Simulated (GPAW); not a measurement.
Records of electronic-structure calculations.

### Screening of a field by a 8-layer slab of Ca(100)

The cell holds 8 atoms: 8 Ca. Its edges and angles: a = 3.946 Å, b = 3.946 Å, c = 33.530 Å, α = 90.0°, β = 90.0°, γ = 90.0°. Vacuum lies along c.

```yaml
method: GPAW, PAW setups; slab in vacuum (and 2 further levels or steps)
program: GPAW 26.7.0
settings_of_one_run: mode pw, cutoff 400 eV, PBE, k mesh (8, 8), fermi-dirac smearing, smearing width 0.1 eV, nbands 160, dipole on, probe 4.8 Å
cost: 9 runs, 2.5 h in all on 1 thread of Arm Neoverse V2, shared host (the runs of this entry)
notes: The in-plane lattice was kept as typed, which isn’t the functional’s own and leaves some strain; spin-orbit coupling and temperature are left out.
work_function_upper_and_lower_face: 2.772 and 2.787 eV
dipole_along_the_normal: 0.00132 e Å
induced_dipole_per_field: 2.10 e Å per V/Å
out_of_plane_polarisability_per_area_alpha_eps_0_a: 24.4 Å
```

The field induces 2.10 e Å per V/Å, a polarisable thickness α/(ε0 A) of 24.4 Å beside 19.4 Å between the outermost nuclei. A perfect conductor would give the distance between its two image planes; a dielectric of thickness t gives t(1 - 1/ε). The measured value for polycrystalline Ca, which weights the faces of low work function, is 2.87 eV (as compiled in "Anisotropic work function of elemental crystals", 2019, arxiv:1902.07811); the relaxed upper face lies 0.098 eV under it with PBE. Measured work functions scatter by a tenth of an eV or more between methods.

[Logs are printed without paths, hosts, clocks, repeated set-up lines and the standing remarks that a program may print on its own settings, such as how far it seeks lower states.]

[Hosts, paths, dates, database ids (printed as entryN), source tags and the programs' standing remarks are cut or masked in the printed files.]
